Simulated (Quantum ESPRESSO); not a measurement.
# LiC: band edges, effective masses and transport, part 3 of 7

Wanted: the gap, valleys, effective masses and constant-relaxation-time transport of LiC.

Quantum ESPRESSO 7.5; DFT PBEsol, scalar-relativistic, plane waves, PseudoDojo stringent norm-conserving pseudopotentials.

So far, gap on the ground-state mesh (eV): step 2 (a first look on a coarse mesh) 3.47; step 3 (ground state) 3.43.

### 4. Bands over the whole zone

A mesh of 12×12×12 points at fixed density shows where the extrema lie and feeds the interpolation.

nscf.in

```
 &control
  verbosity = 'high'
    calculation='nscf',
    prefix='x',
    outdir='./tmp',
    pseudo_dir='./pseudo',
 /
 &system
  nbnd = 17
    ibrav=0,
    nat=4,
    ntyp=2,
    ecutwfc=96.0,
    occupations='fixed',
 /
 &electrons
  diago_full_acc = .true.
  diago_thr_init = 1.0d-9
    conv_thr=1.0d-12,
    mixing_beta=0.7,
    electron_maxstep=100,
 /
ATOMIC_SPECIES
 Li      6.9400  Li.upf
 C      12.0110  C.upf
CELL_PARAMETERS angstrom
    -1.826000000    2.415600000    2.717200000
     1.826000000   -2.415600000    2.717200000
     1.826000000    2.415600000   -2.717200000
ATOMIC_POSITIONS crystal
 Li     0.736000000   0.236000000   0.500000000
 Li     0.264000000   0.764000000   0.500000000
 C      0.126900000   0.000000000   0.126900000
 C      0.873100000   0.000000000   0.873100000
K_POINTS automatic
 12 12 12 0 0 0
```

Started as:

```console
$ OMP_NUM_THREADS=1 mpirun -n 4 pw.x -nk 4 -in nscf.in > nscf.out
```

Output:

```text
[banner, memory and clock lines left out]
Program PWSCF v.7.5

     Atomic positions and unit cell read from directory:
     ./tmp/x.save/

     Message from routine setup:
     using ibrav=0 with symmetry is DISCOURAGED, use correct ibrav instead

     G-vector sticks info

     bravais-lattice index     =            0
     lattice parameter (alat)  =       7.6883  a.u.
     unit-cell volume          =     323.5221 (a.u.)^3
     number of atoms/cell      =            4
     number of atomic types    =            2
     number of electrons       =        14.00
     number of Kohn-Sham states=           17
     kinetic-energy cutoff     =      96.0000  Ry
     charge density cutoff     =     384.0000  Ry
     Exchange-correlation= PBESOL
                           (   1   4  10   8   0   0   0)

     celldm(1)=   7.688324  celldm(2)=   0.000000  celldm(3)=   0.000000
     celldm(4)=   0.000000  celldm(5)=   0.000000  celldm(6)=   0.000000

     crystal axes: (cart. coord. in units of alat)
               a(1) = (  -0.448816   0.593734   0.667865 )
               a(2) = (   0.448816  -0.593734   0.667865 )
               a(3) = (   0.448816   0.593734  -0.667865 )

     reciprocal axes: (cart. coord. in units 2 pi/alat)
               b(1) = (  0.000000  0.842127  0.748654 )
               b(2) = (  1.114043  0.000000  0.748654 )
               b(3) = (  1.114043  0.842127  0.000000 )

     PseudoPot. # 1 for Li read from file:
     ./pseudo/Li.upf
     Pseudo is Norm-conserving, Zval =  3.0
     Using radial grid of 1944 points,  4 beta functions with:
                l(1) =   0
                l(2) =   0
                l(3) =   1
                l(4) =   1

     PseudoPot. # 2 for C  read from file:
     ./pseudo/C.upf
     Pseudo is Norm-conserving + core correction, Zval =  4.0
     Using radial grid of 1248 points,  4 beta functions with:
                l(1) =   0
                l(2) =   0
                l(3) =   1
                l(4) =   1

     atomic species   valence    mass     pseudopotential
     Li                3.00     6.94000     Li( 1.00)
     C                 4.00    12.01100     C ( 1.00)

      8 Sym. Ops., with inversion, found

   Cartesian axes

     site n.     atom                  positions (alat units)
         1        Li     tau(   1) = (   0.0000000   0.5937344   0.3152324  )
         2        Li     tau(   2) = (   0.4488156   0.0000000   0.3526328  )
         3        C      tau(   3) = (   0.0000000   0.1506898  -0.0000000  )
         4        C      tau(   4) = (   0.0000000   1.0367791  -0.0000000  )

   Crystallographic axes

     site n.     atom                  positions (cryst. coord.)
         1        Li     tau(   1) = (  0.7360000  0.2360000  0.5000000  )
         2        Li     tau(   2) = (  0.2640000  0.7640000  0.5000000  )
         3        C      tau(   3) = (  0.1269000  0.0000000  0.1269000  )
         4        C      tau(   4) = (  0.8731000  0.0000000  0.8731000  )

     number of k points=   280
                       cart. coord. in units 2pi/alat
        k(    1) = (   0.0000000   0.0000000   0.0000000), wk =   0.0011574
        k(    2) = (   0.0928369   0.0701773   0.0000000), wk =   0.0046296
        k(    3) = (   0.1856739   0.1403546   0.0000000), wk =   0.0046296
        k(    4) = (   0.2785108   0.2105318   0.0000000), wk =   0.0046296
        k(    5) = (   0.3713477   0.2807091   0.0000000), wk =   0.0046296
        k(    6) = (   0.4641846   0.3508864   0.0000000), wk =   0.0046296
        [...]

                       cryst. coord.
        k(    1) = (   0.0000000   0.0000000   0.0000000), wk =   0.0011574
        k(    2) = (   0.0000000  -0.0000000   0.0833333), wk =   0.0046296
        k(    3) = (   0.0000000  -0.0000000   0.1666667), wk =   0.0046296
        k(    4) = (  -0.0000000   0.0000000   0.2500000), wk =   0.0046296
        k(    5) = (   0.0000000  -0.0000000   0.3333333), wk =   0.0046296
        k(    6) = (  -0.0000000   0.0000000   0.4166667), wk =   0.0046296
        [...]

     Dense  grid:    41077 G-vectors     FFT dimensions: (  48,  48,  48)

     Dynamical RAM for                 wfc:       1.33 MB

     Dynamical RAM for     wfc (w. buffer):       1.33 MB

     Dynamical RAM for           str. fact:       1.25 MB

     Dynamical RAM for           local pot:       0.00 MB

     Dynamical RAM for          nlocal pot:       2.51 MB

     Dynamical RAM for                qrad:       0.90 MB

     Dynamical RAM for          rho,v,vnew:       4.41 MB

     Dynamical RAM for           G-vectors:       2.66 MB

     Dynamical RAM for          h,s,v(r/c):       0.05 MB

     Dynamical RAM for          <psi|beta>:       0.01 MB

     Dynamical RAM for                 psi:       2.67 MB

     Dynamical RAM for                hpsi:       2.67 MB

     Dynamical RAM for      wfcinit/wfcrot:       2.67 MB

     The potential is recalculated from file :
     ./tmp/x.save/charge-density

     Starting wfcs are   12 randomized atomic wfcs +    5 random wfcs

     Band Structure Calculation
     Davidson diagonalization with overlap

     Computing kpt #:     1  of    70 on this pool

     Computing kpt #:     2  of    70 on this pool

     Computing kpt #:     3  of    70 on this pool

     Computing kpt #:     4  of    70 on this pool

     Computing kpt #:     5  of    70 on this pool

     Computing kpt #:     6  of    70 on this pool

     Computing kpt #:     7  of    70 on this pool

     Computing kpt #:     8  of    70 on this pool

     Computing kpt #:     9  of    70 on this pool

     Computing kpt #:    10  of    70 on this pool

     Computing kpt #:    11  of    70 on this pool

     Computing kpt #:    12  of    70 on this pool

     Computing kpt #:    13  of    70 on this pool

     Computing kpt #:    14  of    70 on this pool

     Computing kpt #:    15  of    70 on this pool

     Computing kpt #:    16  of    70 on this pool

[...]
Computing kpt #:    63  of    70 on this pool

     Computing kpt #:    64  of    70 on this pool

     Computing kpt #:    65  of    70 on this pool

     Computing kpt #:    66  of    70 on this pool

     Computing kpt #:    67  of    70 on this pool

     Computing kpt #:    68  of    70 on this pool

     Computing kpt #:    69  of    70 on this pool

     Computing kpt #:    70  of    70 on this pool

     ethr =  1.00E-09,  avg # of iterations = 28.1

     End of band structure calculation

          k = 0.0000 0.0000 0.0000 (  5101 PWs)   bands (ev):

   -41.8269 -41.7829 -11.4672  -1.2385  -1.0441   0.2697   0.4067   4.2605
     7.5204   8.3301  10.3818  10.9239  13.1883  13.4199  14.7867  16.1380
    17.4969

          k = 0.0928 0.0702 0.0000 (  5111 PWs)   bands (ev):

   -41.8263 -41.7833 -11.4481  -1.5489  -0.7342   0.1827   0.3254   4.4105
     7.2650   8.4481  10.2469  10.9177  13.4605  13.5463  14.9665  16.4103
    17.2922

          k = 0.1857 0.1404 0.0000 (  5121 PWs)   bands (ev):

   -41.8245 -41.7845 -11.3953  -1.8800  -0.5069  -0.0331   0.2181   4.8087
     6.5570   8.7764  10.2369  10.9378  13.5682  14.1868  15.3946  16.7419
    17.1406

          k = 0.2785 0.2105 0.0000 (  5111 PWs)   bands (ev):

   -41.8222 -41.7862 -11.3212  -2.1305  -0.6494  -0.2901   0.3401   5.3417
     5.6920   9.2505  10.5271  11.0536  13.4897  15.1142  15.7224  16.0230
    17.5778

     [... levels at further points cut ...]
          k =-1.1140-0.8421-0.7487 (  5160 PWs)   bands (ev):

   -41.8100 -41.7978 -11.1794  -2.9468  -1.3820  -0.3997  -0.0144   7.7993
     8.6937   8.7608   9.9826  12.3669  12.4572  12.7867  15.7241  17.6603
    18.6977

     highest occupied, lowest unoccupied level (ev):     0.8299    4.2605

     XML data file, pseudopotentials, collected wavefunctions
```

The job ended after 51 s (4 MPI ranks of Arm Neoverse V2, shared host; peak memory 0.08 GiB; 3.4 min of CPU time).

Numbers from this step:

```
gap on the band mesh : 3.431 eV
```

### 5. Bands along a path

Eigenvalues along a path through the zone show the dispersion between the points of the mesh.

A path through the symmetry points, for the eye.

bands.in, as its differences from nscf.in of step 4:

```diff
@@ -2,3 +2,3 @@
   verbosity = 'high'
-    calculation='nscf',
+    calculation='bands',
     prefix='x',
@@ -34,3 +34,12 @@
  C      0.873100000   0.000000000   0.873100000
-K_POINTS automatic
- 12 12 12 0 0 0
+K_POINTS crystal
+ 92
+   0.000000000  0.000000000  0.000000000 1
+   0.062500000  0.062500000 -0.062500000 1
+   0.125000000  0.125000000 -0.125000000 1
+   0.187500000  0.187500000 -0.187500000 1
+   0.250000000  0.250000000 -0.250000000 1
+   0.312500000  0.312500000 -0.312500000 1
+   0.375000000  0.375000000 -0.375000000 1
+   0.437500000  0.437500000 -0.437500000 1
+      [... 84 more points cut here ...]
```

Started as:

```console
$ OMP_NUM_THREADS=1 mpirun -n 4 pw.x -nk 4 -in bands.in > bands.out
```

Output:

```text
[banner, memory and clock lines left out]
Program PWSCF v.7.5

     Atomic positions and unit cell read from directory:
     ./tmp/x.save/

     Message from routine setup:
     using ibrav=0 with symmetry is DISCOURAGED, use correct ibrav instead

     G-vector sticks info

     bravais-lattice index     =            0
     lattice parameter (alat)  =       7.6883  a.u.
     unit-cell volume          =     323.5221 (a.u.)^3
     number of atoms/cell      =            4
     number of atomic types    =            2
     number of electrons       =        14.00
     number of Kohn-Sham states=           17
     kinetic-energy cutoff     =      96.0000  Ry
     charge density cutoff     =     384.0000  Ry
     Exchange-correlation= PBESOL
                           (   1   4  10   8   0   0   0)

     celldm(1)=   7.688324  celldm(2)=   0.000000  celldm(3)=   0.000000
     celldm(4)=   0.000000  celldm(5)=   0.000000  celldm(6)=   0.000000

     crystal axes: (cart. coord. in units of alat)
               a(1) = (  -0.448816   0.593734   0.667865 )
               a(2) = (   0.448816  -0.593734   0.667865 )
               a(3) = (   0.448816   0.593734  -0.667865 )

     reciprocal axes: (cart. coord. in units 2 pi/alat)
               b(1) = (  0.000000  0.842127  0.748654 )
               b(2) = (  1.114043  0.000000  0.748654 )
               b(3) = (  1.114043  0.842127  0.000000 )

     PseudoPot. # 1 for Li read from file:
     ./pseudo/Li.upf
     Pseudo is Norm-conserving, Zval =  3.0
     Using radial grid of 1944 points,  4 beta functions with:
                l(1) =   0
                l(2) =   0
                l(3) =   1
                l(4) =   1

     PseudoPot. # 2 for C  read from file:
     ./pseudo/C.upf
     Pseudo is Norm-conserving + core correction, Zval =  4.0
     Using radial grid of 1248 points,  4 beta functions with:
                l(1) =   0
                l(2) =   0
                l(3) =   1
                l(4) =   1

     atomic species   valence    mass     pseudopotential
     Li                3.00     6.94000     Li( 1.00)
     C                 4.00    12.01100     C ( 1.00)

      8 Sym. Ops., with inversion, found

   Cartesian axes

     site n.     atom                  positions (alat units)
         1        Li     tau(   1) = (   0.0000000   0.5937344   0.3152324  )
         2        Li     tau(   2) = (   0.4488156   0.0000000   0.3526328  )
         3        C      tau(   3) = (   0.0000000   0.1506898  -0.0000000  )
         4        C      tau(   4) = (   0.0000000   1.0367791  -0.0000000  )

   Crystallographic axes

     site n.     atom                  positions (cryst. coord.)
         1        Li     tau(   1) = (  0.7360000  0.2360000  0.5000000  )
         2        Li     tau(   2) = (  0.2640000  0.7640000  0.5000000  )
         3        C      tau(   3) = (  0.1269000  0.0000000  0.1269000  )
         4        C      tau(   4) = (  0.8731000  0.0000000  0.8731000  )

     number of k points=    92
                       cart. coord. in units 2pi/alat
        k(    1) = (   0.0000000   0.0000000   0.0000000), wk =   0.0217391
        k(    2) = (   0.0000000   0.0000000   0.0935818), wk =   0.0217391
        k(    3) = (   0.0000000   0.0000000   0.1871635), wk =   0.0217391
        k(    4) = (   0.0000000  -0.0000000   0.2807453), wk =   0.0217391
        k(    5) = (   0.0000000   0.0000000   0.3743270), wk =   0.0217391
        k(    6) = (  -0.0000000   0.0000000   0.4679088), wk =   0.0217391
        [...]

                       cryst. coord.
        k(    1) = (   0.0000000   0.0000000   0.0000000), wk =   0.0217391
        k(    2) = (   0.0625000   0.0625000  -0.0625000), wk =   0.0217391
        k(    3) = (   0.1250000   0.1250000  -0.1250000), wk =   0.0217391
        k(    4) = (   0.1875000   0.1875000  -0.1875000), wk =   0.0217391
        k(    5) = (   0.2500000   0.2500000  -0.2500000), wk =   0.0217391
        k(    6) = (   0.3125000   0.3125000  -0.3125000), wk =   0.0217391
        [...]

     Dense  grid:    41077 G-vectors     FFT dimensions: (  48,  48,  48)

     Dynamical RAM for                 wfc:       1.33 MB

     Dynamical RAM for     wfc (w. buffer):       1.33 MB

     Dynamical RAM for           str. fact:       1.25 MB

     Dynamical RAM for           local pot:       0.00 MB

     Dynamical RAM for          nlocal pot:       2.51 MB

     Dynamical RAM for                qrad:       0.90 MB

     Dynamical RAM for          rho,v,vnew:       4.41 MB

     Dynamical RAM for           G-vectors:       2.66 MB

     Dynamical RAM for          h,s,v(r/c):       0.05 MB

     Dynamical RAM for          <psi|beta>:       0.01 MB

     Dynamical RAM for                 psi:       2.67 MB

     Dynamical RAM for                hpsi:       2.67 MB

     Dynamical RAM for      wfcinit/wfcrot:       2.67 MB

     The potential is recalculated from file :
     ./tmp/x.save/charge-density

     Starting wfcs are   12 randomized atomic wfcs +    5 random wfcs

     Band Structure Calculation
     Davidson diagonalization with overlap

     Computing kpt #:     1  of    23 on this pool

     Computing kpt #:     2  of    23 on this pool

     Computing kpt #:     3  of    23 on this pool

     Computing kpt #:     4  of    23 on this pool

     Computing kpt #:     5  of    23 on this pool

     Computing kpt #:     6  of    23 on this pool

     Computing kpt #:     7  of    23 on this pool

     Computing kpt #:     8  of    23 on this pool

     Computing kpt #:     9  of    23 on this pool

     Computing kpt #:    10  of    23 on this pool

     Computing kpt #:    11  of    23 on this pool

     Computing kpt #:    12  of    23 on this pool

     Computing kpt #:    13  of    23 on this pool

     Computing kpt #:    14  of    23 on this pool

     Computing kpt #:    15  of    23 on this pool

     Computing kpt #:    16  of    23 on this pool

     Computing kpt #:    17  of    23 on this pool

     Computing kpt #:    18  of    23 on this pool

     Computing kpt #:    19  of    23 on this pool

     Computing kpt #:    20  of    23 on this pool

     Computing kpt #:    21  of    23 on this pool

     Computing kpt #:    22  of    23 on this pool

     Computing kpt #:    23  of    23 on this pool

     ethr =  1.00E-09,  avg # of iterations = 28.0

     End of band structure calculation

          k = 0.0000 0.0000 0.0000 (  5101 PWs)   bands (ev):

   -41.8269 -41.7829 -11.4672  -1.2385  -1.0441   0.2697   0.4067   4.2605
     7.5204   8.3301  10.3818  10.9239  13.1883  13.4199  14.7867  16.1380
    17.4969

          k = 0.0000 0.0000 0.0936 (  5104 PWs)   bands (ev):

   -41.8260 -41.7837 -11.4564  -1.3338  -1.0997   0.3124   0.3732   4.4189
     7.5597   8.3786  10.4254  10.8977  13.2955  13.6647  13.7808  16.7945
    17.3473

          k = 0.0000 0.0000 0.1872 (  5124 PWs)   bands (ev):

   -41.8233 -41.7862 -11.4254  -1.5826  -1.2282   0.2789   0.4004   4.8546
     7.6741   8.5133  10.5087  10.8846  12.4853  13.6048  14.3148  16.9479
    17.1510

          k = 0.0000-0.0000 0.2807 (  5126 PWs)   bands (ev):

   -41.8194 -41.7898 -11.3789  -1.9078  -1.3634   0.1415   0.4633   5.4843
     7.8533   8.6964  10.3575  10.9781  11.7072  14.0548  15.2127  16.4098
    17.3229

     [... levels at further points cut ...]
          k = 0.5570 0.4211 0.3743 (  5152 PWs)   bands (ev):

   -41.8103 -41.7966 -11.1597  -2.2764  -1.4105  -1.0293   0.8299   4.9369
     6.8237  10.2310  11.4713  11.9101  11.9570  13.1287  15.6017  16.8198
    17.9093

     XML data file, pseudopotentials, collected wavefunctions
```

Elapsed: 16 s, on 4 MPI ranks; peak memory 0.08 GiB.

The electronic bands at the labelled points (eV, zero at the Fermi or highest occupied level of the dense run; v1 is the highest filled band, c1 the lowest empty one):

```
     point     v4     v3     v2     v1    c1    c2     c3     c4
         Γ  -2.07  -1.87  -0.56  -0.42  3.43  6.69   7.50   9.55
   halfway  -3.07  -2.29  -0.84  -0.38  5.40  7.25   7.98   8.99
         X  -3.78  -2.21  -1.23  -0.84  6.97  7.86   7.93   9.15
   halfway  -3.67  -2.15  -1.54  -0.74  7.01  7.33   7.63   9.43
        F2  -3.35  -2.07  -1.98  -0.65  6.26  6.75   6.98  10.68
jump to Σ0  -3.35  -2.07  -1.98  -0.65  6.26  6.75   6.98  10.68
   halfway  -2.28  -2.28  -1.13  -0.81  4.53  5.06   6.85   9.95
         Γ  -2.07  -1.87  -0.56  -0.42  3.43  6.69   7.50   9.55
   halfway  -3.65  -1.49  -0.72  -0.20  5.36  6.51   7.50   8.29
        Y0  -3.80  -2.19  -1.21  -0.76  6.96  7.73   7.79   9.08
jump to U0  -3.80  -2.19  -1.21  -0.76  6.96  7.73   7.79   9.08
   halfway  -3.78  -2.21  -1.22  -0.82  6.97  7.83   7.89   9.13
         X  -3.78  -2.21  -1.23  -0.84  6.97  7.86   7.93   9.15
 jump to Γ  -2.07  -1.87  -0.56  -0.42  3.43  6.69   7.50   9.55
   halfway  -2.36  -2.24  -0.90  -0.67  4.03  6.14   7.75   9.38
         R  -2.82  -2.58  -1.01  -0.82  3.68  7.52   7.92   8.57
   halfway  -2.88  -2.62  -1.35  -0.37  3.90  6.43   8.85   9.60
         W  -3.11  -2.24  -1.86   0.00  4.11  5.99   9.40  10.64
   halfway  -3.62  -1.64  -1.36  -0.15  4.89  5.76   9.37  10.22
         S  -3.95  -1.07  -0.76  -0.48  5.57  6.28   8.30   8.51
   halfway  -3.30  -1.10  -0.68  -0.60  4.56  6.51   7.96   8.81
         Γ  -2.07  -1.87  -0.56  -0.42  3.43  6.69   7.50   9.55
   halfway  -2.96  -1.48  -1.12  -0.49  4.51  4.86   8.42   9.70
         T  -3.24  -2.04  -1.55  -0.20  3.50  5.62  10.20  10.34
   halfway  -3.18  -2.13  -1.72  -0.09  3.79  5.80   9.74  10.47
         W  -3.11  -2.24  -1.86   0.00  4.11  5.99   9.40  10.64
```

The electronic bands as a text plot (rows in eV, shown from -4.0 to 8.1 only; labels by their first letter):

```
    7.9 | ++++++++          +    ++++++++           +   ++
    7.4 |+  ++++ ++    +++++ ++ +      ++            +++
    6.9 |+++  +++++   +   ++  +++++      +           ++
    6.4 |    +    ++++   +  ++     ++++   +      ++++  ++
    5.9 |          ++   +     +            ++++++             +++
    5.4 |   +       +  +     +                 + ++      + +++
    4.9 |  +         ++                            +      +
    4.4 |             +                      ++     +     +
    3.9 | +            ++   +      ++++++++++        +  ++ +   ++
    3.4 |+               +++                          ++    +++
    2.8 |
    2.3 |
    1.8 |
    1.3 |
    0.8 |
    0.3 |
   -0.2 |  **             *  ***          *******          ******
   -0.7 |********************** **********       **********
   -1.2 |    ****    **    *   ****   *****    *******  ****
   -1.7 |*       * **   ***  **            ****       **  *******
   -2.2 |*********** ******    *******     ***        **    *****
   -2.7 |  *        **     *          *****          *  **
   -3.2 |   **    **        *              ***      *     *******
   -3.7 |     ****           ******           ******
         Γ     X F|Σ      Γ     YX|Γ    R   W    S    Γ      T  W
```

On this path the gap is indirect, 3.43 eV, with the valence top at W and the conduction bottom at Γ. The least direct gap is 3.69 eV.

[end of part 3 of 7]

[Launcher and loader lines and one remark on files are left out of these logs.]

[Logs are printed without paths, hosts, clocks, repeated set-up lines and the standing remarks that a program may print on its own settings, such as how far it seeks lower states.]

[Hosts, paths, dates, database ids (printed as entryN), source tags and the programs' standing remarks are cut or masked in the printed files.]
